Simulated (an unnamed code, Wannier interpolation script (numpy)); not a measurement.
## GaIr: Hall response under strain

How sensitive is the Hall response of GaIr to the lattice?

Main program and level: unnamed code; PBE, plane waves, spinors with spin–orbit coupling; Wannier interpolation.

## (1) The structure

Symmetry: Pm-3m, No. 221, cubic system. The conventional cell has a = 3.004 Å, b = 3.004 Å, c = 3.004 Å, α = 90.00°, β = 90.00°, γ = 90.00°. Nearest to Ga lie 8 Ir at 2.60 Å. Ir has 8 Ga at 2.60 Å nearest. Farther neighbours are not listed.

The cell is taken from the Crystallography Open Database. 

## (2) SCF on spinors, the unnamed code

Without spin–orbit coupling the spin Hall conductivity of a non-magnetic crystal vanishes, so the run uses two-component states. It also sets the energy scale for the windows of the Wannier step. A path through the zone is solved too, as a test for the model.

input.yaml

```yaml
crystal:
  lattice:
    - [3.004, 0.0, 0.0]
    - [0.0, 3.004, 0.0]
    - [0.0, 0.0, 3.004]
  atoms:
    - { symbol: Ga, position: [0.0, 0.0, 0.0] }
    - { symbol: Ir, position: [0.5, 0.5, 0.5] }
kpoints:
  mp_grid: { grid: [7, 7, 7] }
  band_path:
    path:
      - [0.0, 0.0, 0.0]
      - [0.0, 0.5, 0.0]
      - [0.5, 0.5, 0.0]
      - [0.0, 0.0, 0.0]
      - [0.5, 0.5, 0.5]
      - [0.0, 0.5, 0.0]
    npoints: 15
scf:
  occupations: { method: fermi_dirac, width: 0.05 }
  n_extra_bands: 16
  max_iter: 120
hamiltonian:
  xc: pbe
magnetization:
  noncollinear: true
  spin_orbit: true
output:
  write_bands: true
  eigenvalues: true
checkpoint:
  write: ck
```

On the command line:

```bash
> dft run input.yaml --threads 4 --pin off --max-ram 9216MiB --backend cpu --events-out ev --progress --plain --runs-dir out
```

Numbers of over 12 decimals in the logs are rounded to 6 here.

Log:

```text
scf.n_extra_bands = 16 over 30 filled bands (N_el = 30.0): the run solves 46 bands
Engine: dft, x86_64-unknown-linux-gnu
Pseudopotentials: kind: paw_fr
Pseudopotential: Ga, paw_fr, valence charge 13, recommended cutoff 420 eV (normal), Ga.paw#standard-fr
Pseudopotential: Ir, paw_fr, valence charge 17, recommended cutoff 420 eV (normal), Ir.paw#standard-fr
Functional definition: PBE
[...]
k-point 0: bands = [... 26 lower, 19.4538, 19.4538, 20.2053, 20.2053, 24.1720, 24.1720, 25.2966, 25.2966, ... 12 higher]
  k-point 1: bands = [... 26 lower, 19.1560, 19.1560, 19.9072, 19.9072, 23.1704, 23.1704, 25.5786, 25.5786, ... 12 higher]
  k-point 2: bands = [... 26 lower, 18.3108, 18.3108, 19.7989, 19.7989, 21.4757, 21.4757, 27.7227, 27.7227, ... 12 higher]
  k-point 19: bands = [... 26 lower, 20.4220, 20.4220, 20.5473, 20.5473, 22.3086, 22.3086, 24.5831, 24.5831, ... 12 higher]
[key lines of the parts left out:]
SCF converged after 7 iterations
Magnetization: |M| = 0.0000 μB,  M = (+0.0000, +0.0000, +0.0000) μB
Free energy (F): -15750.898926 eV
Fermi energy:    21.128523 eV
```

Wall time 3.3 s (4 threads of Intel Xeon Platinum 8488C (Sapphire Rapids), shared host); peak memory 0.51 GiB; 12 s of CPU time.

This step gave:

```
Fermi energy : 21.13 eV
```

The run, held to time reversal, converged; its Fermi energy lies at 21.13 eV on this program's zero.

## (3) The Wannier set

The dense sums are done on a tight-binding model made from this coarse mesh. The frozen window covers the Fermi energy, where the model has to be best; the outer window reaches high to give the trial orbitals states to project on.

Trial orbitals: Ga 4s, Ga 4p, Ir 6s, Ir 6p and Ir 5d (26 spinor functions). The windows are counted from the Fermi energy of the run before: outer to 43.8 eV above it, frozen to 3.0 eV.

input.yaml, the sections that differ from step 2:

```yaml
kpoints:
  mp_grid: { grid: [7, 7, 7] }
checkpoint:
  read: ck
output:
  wannier:
    kmesh: [5, 5, 5]
    projections:
      - { species: Ga, l: s, shell: 4 }
      - { species: Ga, l: p, shell: 4 }
      - { species: Ir, l: s, shell: 6 }
      - { species: Ir, l: p, shell: 6 }
      - { species: Ir, l: d, shell: 5 }
    seedname: w
    disentanglement:
      window: [7.97, 64.89]
      frozen_window: [7.97, 24.13]
      conv_tol: 1.0e-07
      mix: 1.0
    minimise: true
    conv_tol: 1.0e-05
    max_iter: 1500
    write_tb: true
# crystal, scf, hamiltonian, magnetization: as in step 2
```

Log:

```text
Ir: the file doesn't list 6p, so it is added from the neutral free atom; the dataset's partial waves leave at most 2.8e-2 of an orbital's norm unspanned inside its sphere
[...]
Crystal: 2 atoms, lattice volume = 27.108 Å³
Basis set: ecut = 420 eV, 515 PW (Γ)
Bands: 46, of which v1, the nominal top of the filled ones, is band 30 counted from 1 (29 counted from 0)
[...]
k-point 2: bands = [... 26 lower, 18.3109, 18.3109, 19.7991, 19.7991, 21.4758, 21.4758, 27.7227, 27.7227, ... 12 higher]
  k-point 19: bands = [... 26 lower, 20.4220, 20.4220, 20.5474, 20.5474, 22.3087, 22.3087, 24.5832, 24.5832, ... 12 higher]
Wannier search: line search 1 of at most 1500: gauge-dependent spread (as the search counts it) 14.0501956 Å², largest recent change 5.4e0 Å² and fall left 6.4e-2 Å² against conv_tol 1.0e-5 Å², 0 stops escaped
[key lines of the parts left out:]
SCF converged after 3 iterations
Magnetization: |M| = 0.0000 μB,  M = (+0.0000, +0.0000, +0.0000) μB
Free energy (F): -15750.898926 eV
Fermi energy:    21.128626 eV
```

It took 14 s on 4 threads; peak memory 0.8 GiB; 38 s of CPU time.

Read from the output:

- gauge-invariant spread: 21.18 Å²
- total spread: 27.28 Å²
- line searches of the spread: 52
- subspace iterations: 45
- mean miss of frozen states between mesh points: 0.01471 eV

## (4) Interpolation on dense meshes

Now the model is summed over the zone. Several meshes show the convergence; the finer ones use the symmetry of the state to skip equivalent points.

A script picks the subspace from the projections, lowers the spread by a short descent, and takes spin and orbital operators from the orthonormalised projections. Pairs of states closer than 0.02 eV are damped in the spin and orbital sums (the key broadening serves the optics alone). Meshes are rounded to multiples of the Wannier mesh, and the results are averaged over the point group, which imposes its zeros and equalities. The tops of the windows are set anew from the energies on the Wannier mesh. The key l_leaves_out drops the listed p shells from the orbital operator. 

berry.in

```
seed = w
model = projections
fermi_energy = 21.12852
temperature = 100
threads = 4
electrons = 12
meshes = 35 35 35  70 70 70  105 105 105
reduce_mesh = true
outer_window = 7.97 64.87
frozen_window = 7.97 24.13
subspace_iterations = 15
spread_steps = 150
start = atomic
l_leaves_out = 4  # p shells of the metals
broadening = 0.05
bands_file = bands.tsv
path = 0 0 0  0 0.5 0  0.5 0.5 0  0 0 0  0.5 0.5 0.5  0 0.5 0
check_window = 1.5
```

On the command line:

```bash
> python berry.py berry.in
```

Log:

```text
Wannier interpolation of Berry-phase quantities

 bands 84, functions 26, k-points 125 (5 5 5), neighbours 6
 states in the outer window: 56 to 64; frozen: 12 to 16
 subspace: Omega_I = 21.1114 A^2 after 15 iterations; least singular value of the projections 1.09e-01; spread descent 150 steps; share on the trial orbitals 0.9853
 total spread 27.1032 A^2
   n      centre (A)                     spread (A^2)
   1    0.2781   -0.4068   -0.1764     1.0533
   2   -0.2252    0.4141    0.2244     1.0560
   3    0.0035   -0.0042    0.5175     1.0626
   4   -0.0835    0.0140   -0.5151     1.0599
   5   -0.4951   -0.0380   -0.1624     1.0561
   6    0.5148    0.0136    0.0855     1.0582
[...]
sums are averaged over 96 operations of the point group (48 with time reversal)
 Fermi level of the model for 12 electrons at 100 K: 21.2455 eV (+117 meV from the typed one)

 bands on the path within 1.5 eV of the Fermi level: miss against the run's own, r.m.s. 25.8 meV, largest 102 meV (392 levels)
 model ready after 24 s

 anomalous Hall conductivity at the Fermi level (S/cm)
   mesh            T = 0: yz          zx          xy    |  T: yz          zx          xy       seconds   points summed
   35   35   35          0.0         0.0         0.0  |         0.0         0.0         0.0      22.8     42875
   70   70   70          0.0         0.0         0.0  |         0.0         0.0         0.0       8.2     15000
  105  105  105          0.0         0.0         0.0  |         0.0         0.0         0.0      18.4     35750
 mesh 35 35 35: spin Hall z:xy x:yz y:zx     719.4     719.4     719.4; orbital    1237.7    1237.7    1237.7; Nernst   0.000   0.000   0.000
 mesh 70 70 70: spin Hall z:xy x:yz y:zx     677.4     677.4     677.4; orbital    1220.8    1220.8    1220.8; Nernst   0.000   0.000   0.000
 mesh 105 105 105: spin Hall z:xy x:yz y:zx     664.6     664.6     664.6; orbital    1223.2    1223.2    1223.2; Nernst   0.000   0.000   0.000
 largest part removed by the averaging on the shifted mesh 35 35 35 (noise of model and mesh): ahc 8, shc 42, ohc 29

 at the Fermi level, T = 100 K: states below 12.000, density of states 0.483 /eV a cell
[...]
plasma energies xx yy zz (eV):    4.611    4.611    4.611
[...]
spin Hall conductivity ((hbar/e) S/cm); rows current, columns field
   x         0.0        0.0        0.0
             0.0        0.0      664.6
             0.0     -664.6        0.0
   y         0.0        0.0     -664.6
             0.0        0.0        0.0
           664.6        0.0        0.0
   z         0.0      664.6        0.0
          -664.6        0.0        0.0
             0.0        0.0        0.0
 orbital (atom-centred) Hall conductivity ((hbar/e) S/cm); rows current, columns field
   x         0.0        0.0        0.0
             0.0        0.0     1223.2
             0.0    -1223.2        0.0
   y         0.0        0.0    -1223.2
             0.0        0.0        0.0
          1223.2        0.0        0.0
   z         0.0     1223.2        0.0
         -1223.2        0.0        0.0
             0.0        0.0        0.0
[...]
done after 73 s
```

Run time: 74 s. Hardware: 4 threads; peak memory 0.44 GiB; 3.7 min of CPU time.

Counting electrons on the dense mesh moves the Fermi energy by +117 meV from the typed one; the mesh and smearing of the self-consistent run and the miss of the model all enter. All sums of the script use the moved value.

The model follows the run's bands within 1.5 eV of the Fermi energy to 26 meV r.m.s. and 102 meV at worst, inside the 50 and 400 meV that were set as limits.

On the meshes from coarse to fine the spin Hall component z:xy at 100 K reads 719, 677 and 665 (hbar/e) S/cm. The last step changes it by about 2 %, so at the Fermi energy the sum has settled for this model.

T = 100 K, mesh [105, 105, 105]. The spin Hall conductivity, z:xy = x:yz = y:zx by shift of the Fermi energy, zero at the neutral filling:

shift of the Fermi energy (eV), spin Hall conductivity, z:xy = x:yz = y:zx ((hbar/e) S/cm) and a bar from the least value:
```
    -1.50        216 ###
    -1.40        186 #
    -1.30        167 
    -1.20        163 
    -1.10        194 ##
    -1.00        206 ###
    -0.90        223 ####
    -0.80        279 #######
    -0.65        324 ##########
    -0.55        352 ###########
    -0.45        393 ##############
    -0.35        482 ###################
    -0.25        505 ####################
    -0.15        566 ########################
    -0.05        653 #############################
     0.00        665 ##############################
     0.05        653 #############################
     0.15        597 ##########################
     0.25        543 #######################
     0.35        571 ########################
     0.45        616 ###########################
     0.55        605 ##########################
     0.65        524 ######################
     0.80        405 ##############
     0.90        435 ################
     1.00        474 ###################
     1.10        501 ####################
     1.20        527 ######################
     1.30        544 #######################
     1.40        537 ######################
     1.50        521 #####################
```

## (5) The state with spin–orbit coupling, the unnamed code

The cell is changed (axial strain +0.080, counted from the unstrained cell), and the chain is run anew.

The cell differs from the one that the last finished run ended in (a 3.004 → 2.891 Å, b 3.004 → 2.891 Å, c 3.004 → 3.244 Å).

input.yaml, the sections that differ from step 3:

```yaml
crystal:
  lattice:
    - [2.89060035, 0.0, 0.0]
    - [0.0, 2.89060035, 0.0]
    - [0.0, 0.0, 3.24432]
  atoms:
    - { symbol: Ga, position: [0.0, 0.0, 0.0] }
    - { symbol: Ir, position: [0.5, 0.5, 0.5] }
kpoints:
  mp_grid: { grid: [7, 7, 7] }
  band_path:
    path:
      - [0.0, 0.0, 0.0]
      - [0.0, 0.5, 0.0]
      - [0.5, 0.5, 0.0]
      - [0.0, 0.0, 0.0]
      - [0.0, 0.0, 0.5]
      - [0.0, 0.5, 0.5]
    npoints: 15
output:
  write_bands: true
  eigenvalues: true
checkpoint:
  write: ck
# scf, hamiltonian, magnetization: as in step 3
```

On the command line:

```bash
> dft run input.yaml --threads 4 --pin off --max-ram 9216MiB --backend cpu --events-out ev --progress --plain --runs-dir out
```

Log:

```text
[...]
Crystal: 2 atoms, lattice volume = 27.108 Å³
Basis set: ecut = 420 eV, 535 PW (Γ)
Bands: 46, of which v1, the nominal top of the filled ones, is band 30 counted from 1 (29 counted from 0)
Symmetry: 16 space group operations + 16 with time reversal
[...]
k-points: 40 of 343
Projection manifold: j_resolved (fully-relativistic pseudo-atomic orbitals)
[...]
k-point 0: bands = [... 26 lower, 19.6571, 19.6571, 20.4592, 20.4592, 22.6503, 22.6503, 25.8757, 25.8757, ... 12 higher]
  k-point 1: bands = [... 26 lower, 19.3563, 19.3563, 20.3690, 20.3690, 21.5807, 21.5807, 26.5951, 26.5951, ... 12 higher]
  k-point 2: bands = [... 26 lower, 18.7241, 18.7241, 20.3032, 20.3032, 20.3972, 20.3972, 28.5074, 28.5074, ... 12 higher]
  k-point 39: bands = [... 26 lower, 20.4444, 20.4444, 20.7907, 20.7907, 22.4134, 22.4134, 24.5555, 24.5555, ... 12 higher]
[key lines of the parts left out:]
SCF converged after 7 iterations
Magnetization: |M| = 0.0000 μB,  M = (+0.0000, +0.0000, +0.0000) μB
Free energy (F): -15750.868716 eV
Fermi energy:    20.753631 eV
```

Elapsed: 4.4 s, on 4 threads; peak memory 0.52 GiB; 16 s of CPU time.

This step gave:

* Fermi energy: 20.75 eV

The run, held to time reversal, converged; its Fermi energy lies at 20.75 eV on this program's zero.

## (6) Wannier functions

The Wannier step is made anew for this run.

Trial orbitals: Ga 4s, Ga 4p, Ir 6s, Ir 6p and Ir 5d (26 spinor functions). The windows are counted from the Fermi energy of the run before: outer to 43.8 eV above it, frozen to 3.0 eV.

input.yaml, the sections that differ from step 5:

```yaml
kpoints:
  mp_grid: { grid: [7, 7, 7] }
checkpoint:
  read: ck
output:
  wannier:
    kmesh: [5, 5, 4]
    projections:
      - { species: Ga, l: s, shell: 4 }
      - { species: Ga, l: p, shell: 4 }
      - { species: Ir, l: s, shell: 6 }
      - { species: Ir, l: p, shell: 6 }
      - { species: Ir, l: d, shell: 5 }
    seedname: w
    disentanglement:
      window: [7.96, 64.52]
      frozen_window: [7.96, 23.75]
      conv_tol: 1.0e-07
      mix: 0.5
    minimise: true
    conv_tol: 1.0e-05
    max_iter: 1500
    write_tb: true
# crystal, scf, hamiltonian, magnetization: as in step 5
```

Log:

```text
[...]
Crystal: 2 atoms, lattice volume = 27.108 Å³
Basis set: ecut = 420 eV, 535 PW (Γ)
Bands: 46, of which v1, the nominal top of the filled ones, is band 30 counted from 1 (29 counted from 0)
Symmetry: 16 space group operations + 16 with time reversal
[...]
k-points: 40 of 343
Projection manifold: j_resolved (fully-relativistic pseudo-atomic orbitals)
[...]
WARN: <dir> 1718 periodic images of 1718 elements of H(R) lie 4.88e-4 to 1.95e-3 Å beyond their element's nearest image, near the 9.77e-4 Å window within which an element is shared among its images; whether they share it moves the interpolated H(k) by 3.4e-2 eV (Frobenius norm, root mean square over the Brillouin zone); at the model's own mesh points H(k) does not change
[key lines of the parts left out:]
SCF converged after 2 iterations
Magnetization: |M| = 0.0000 μB,  M = (+0.0000, +0.0000, +0.0000) μB
Free energy (F): -15750.868716 eV
Fermi energy:    20.753689 eV
```

It took 18 s on 4 threads; peak memory 0.71 GiB; 56 s of CPU time.

Numbers from this step:

| Quantity | Value |
| --- | --- |
| gauge-invariant spread | 20.87 Å² |
| total spread | 26.74 Å² |
| line searches of the spread | 58 |
| subspace iterations | 104 |
| mean miss of frozen states between mesh points | 0.01184 eV |

## (7) Sums over the zone

The script again builds its own model from the overlaps and sums it.

berry.in

```
seed = w
model = projections
fermi_energy = 20.75363
temperature = 100
threads = 4
electrons = 12
meshes = 30 30 24  60 60 48  90 90 72
reduce_mesh = true
outer_window = 7.96 63.45
frozen_window = 7.96 23.75
subspace_iterations = 15
spread_steps = 150
start = atomic
l_leaves_out = 4  # p shells of the metals
broadening = 0.1
bands_file = bands.tsv
path = 0 0 0  0 0.5 0  0.5 0.5 0  0 0 0  0 0 0.5  0 0.5 0.5
check_window = 1.5
```

On the command line:

```bash
> python berry.py berry.in
```

Log:

```text
Wannier interpolation of Berry-phase quantities

 bands 82, functions 26, k-points 100 (5 5 4), neighbours 6
 states in the outer window: 56 to 62; frozen: 12 to 16
 subspace: Omega_I = 21.0979 A^2 after 15 iterations; least singular value of the projections 1.04e-01; spread descent 58 steps; share on the trial orbitals 0.9851
 total spread 34.6440 A^2
   n      centre (A)                     spread (A^2)
   1    0.0000    0.0000    0.0000     1.2137
   2    0.0000    0.0000    0.0000     1.2137
   3    0.0000    0.0000    0.0000     1.3090
   4    0.0000    0.0000    0.0000     1.3090
   5    0.0000    0.0000    0.0000     1.3254
   6    0.0000    0.0000    0.0000     1.3254
[...]
sums are averaged over 32 operations of the point group (16 with time reversal)
 Fermi level of the model for 12 electrons at 100 K: 20.7251 eV (-29 meV from the typed one)

 bands on the path within 1.5 eV of the Fermi level: miss against the run's own, r.m.s. 7.7 meV, largest 55 meV (476 levels)
 model ready after 15 s

 anomalous Hall conductivity at the Fermi level (S/cm)
   mesh            T = 0: yz          zx          xy    |  T: yz          zx          xy       seconds   points summed
   30   30   24          0.0         0.0         0.0  |         0.0         0.0         0.0      12.1     21600
   60   60   48          0.0         0.0         0.0  |         0.0         0.0         0.0      12.8     19600
   90   90   72          0.0         0.0         0.0  |         0.0         0.0         0.0      29.9     55000
 mesh 30 30 24: spin Hall z:xy x:yz y:zx     326.9     874.6     872.8; orbital     737.8     846.8    1204.3; Nernst   0.000   0.000   0.000
 mesh 60 60 48: spin Hall z:xy x:yz y:zx     323.9     842.7     848.6; orbital     727.4     841.8    1193.3; Nernst   0.000   0.000   0.000
 mesh 90 90 72: spin Hall z:xy x:yz y:zx     324.3     836.8     843.4; orbital     727.6     843.5    1194.1; Nernst   0.000   0.000   0.000
 largest part removed by the averaging on the shifted mesh 30 30 24 (noise of model and mesh): ahc 0, shc 12, ohc 14

 at the Fermi level, T = 100 K: states below 12.000, density of states 0.644 /eV a cell
[...]
plasma energies xx yy zz (eV):    5.316    5.316    6.887
[...]
spin Hall conductivity ((hbar/e) S/cm); rows current, columns field
   x         0.0        0.0        0.0
             0.0        0.0      836.8
             0.0     -843.4        0.0
   y         0.0        0.0     -836.8
             0.0        0.0        0.0
           843.4        0.0        0.0
   z         0.0      324.3        0.0
          -324.3        0.0        0.0
             0.0        0.0        0.0
 orbital (atom-centred) Hall conductivity ((hbar/e) S/cm); rows current, columns field
   x         0.0        0.0        0.0
             0.0        0.0      843.5
             0.0    -1194.1        0.0
   y         0.0        0.0     -843.5
             0.0        0.0        0.0
          1194.1        0.0        0.0
   z         0.0      727.6        0.0
          -727.6        0.0        0.0
             0.0        0.0        0.0
[...]
done after 69 s
```

Elapsed: 70 s, on 4 threads; peak memory 0.35 GiB; 4 min of CPU time.

Counting electrons on the dense mesh moves the Fermi energy by -29 meV from the typed one; the mesh and smearing of the self-consistent run and the miss of the model all enter. All sums of the script use the moved value.

The model follows the run's bands within 1.5 eV of the Fermi energy to 7.7 meV r.m.s. and 55 meV at worst, inside the 50 and 400 meV that were set as limits.

On the meshes from coarse to fine the spin Hall component z:xy at 100 K reads 327, 324 and 324 (hbar/e) S/cm. The last step changes it by under 1 %, so at the Fermi energy the sum has settled for this model.

[end of part 1 of 2]

[Logs and program files are shortened in this print: banners, set-up blocks, solver, clock and traceback lines can be left out without a mark of their own.]

[Logs are printed without paths, hosts, clocks, repeated set-up lines and the standing remarks that a program may print on its own settings, such as how far it seeks lower states.]

[Hosts, paths, dates, database ids (printed as entryN), source tags and the programs' standing remarks are cut or masked in the printed files.]

[Where a cell is said to come from a database of computed structures, the database is the Materials Project.]

[Lattice constants of own cells that a recipe calls measured were typed without a cited source.]
